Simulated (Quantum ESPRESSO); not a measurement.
## GaN: electronic free energy of the static lattice less the lowest against volume, fitted and tested on a withheld row

System: GaN, 1 Ga and 1 N in the cell, space group F-43m. From the study “GaN (F-43m): a mode Grüneisen parameter, worked out”.

Method: DFT LDA, scalar-relativistic, plane waves, JTH PAW pseudopotentials (Quantum ESPRESSO 7.5). Settings shared by all rows: cutoff 60 Ry, 12×12×12 k-mesh, fixed occupations, SCF threshold 1.00e-12 Ry.

Each row is one run; the cell is scaled evenly and the fractional positions agree within 0.0002.

Results; the value marked ? is withheld (times on 4 MPI ranks of AMD EPYC 9R14 (Zen 4), shared host):

| volume (Å³/atom) | electronic free energy of the static lattice less the lowest (meV/atom) | time |
| --- | --- | --- |
| 10.391 | 29.56 | 4.5 s |
| 10.723 | 7.34 | 4.6 s |
| 11.054 | 0.00 | 4.8 s |
| 11.386 | ? | 5 s |
| 11.717 | 21.40 | 5.1 s |

Choose a law, fit it, and give the withheld electronic free energy of the static lattice less the lowest (volume = 11.386 Å³/atom).

**Law.** Energy against volume follows the Birch–Murnaghan form, which is a polynomial in the Eulerian strain: second order (which fixes B′ at 4), a parabola in t = (V/11.054)^(−2/3) − 1. In symbols, E = c0 + c1 t + c2 t², with electronic free energy of the static lattice less the lowest in meV/atom.

**Fit.** Least squares on 4 rows gives c0 = -0.02587, c1 = 38.3071 and c2 = 15778.4.

| volume (Å³/atom) | t | computed | fit | computed − fit |
| --- | --- | --- | --- | --- |
| 10.391 | 0.042097 | 29.56 | 29.548 | 0.012 |
| 10.723 | 0.020474 | 7.34 | 7.373 | -0.033 |
| 11.054 | 0 | 0.00 | -0.026 | 0.026 |
| 11.717 | -0.038088 | 21.40 | 21.405 | -0.005 |

The slope vanishes at t = -0.001214, so the minimum lies at V = 11.054 × (1 + t)^(−3/2) = 11.07 Å³/atom. There B = V d²E/dV² = (4/9)(1 + t)² (d²E/dt²) / V = 202 GPa.

**Prediction.** At volume = 11.386 Å³/atom, t = -0.019535, so the law predicts 5.247 meV/atom. The computed value is 5.31 meV/atom, 0.063 above the prediction. The row lies between fitted rows, so this is an interpolation.

[Hosts, paths, dates, database ids (printed as entryN), source tags and the programs' standing remarks are cut or masked in the printed files.]
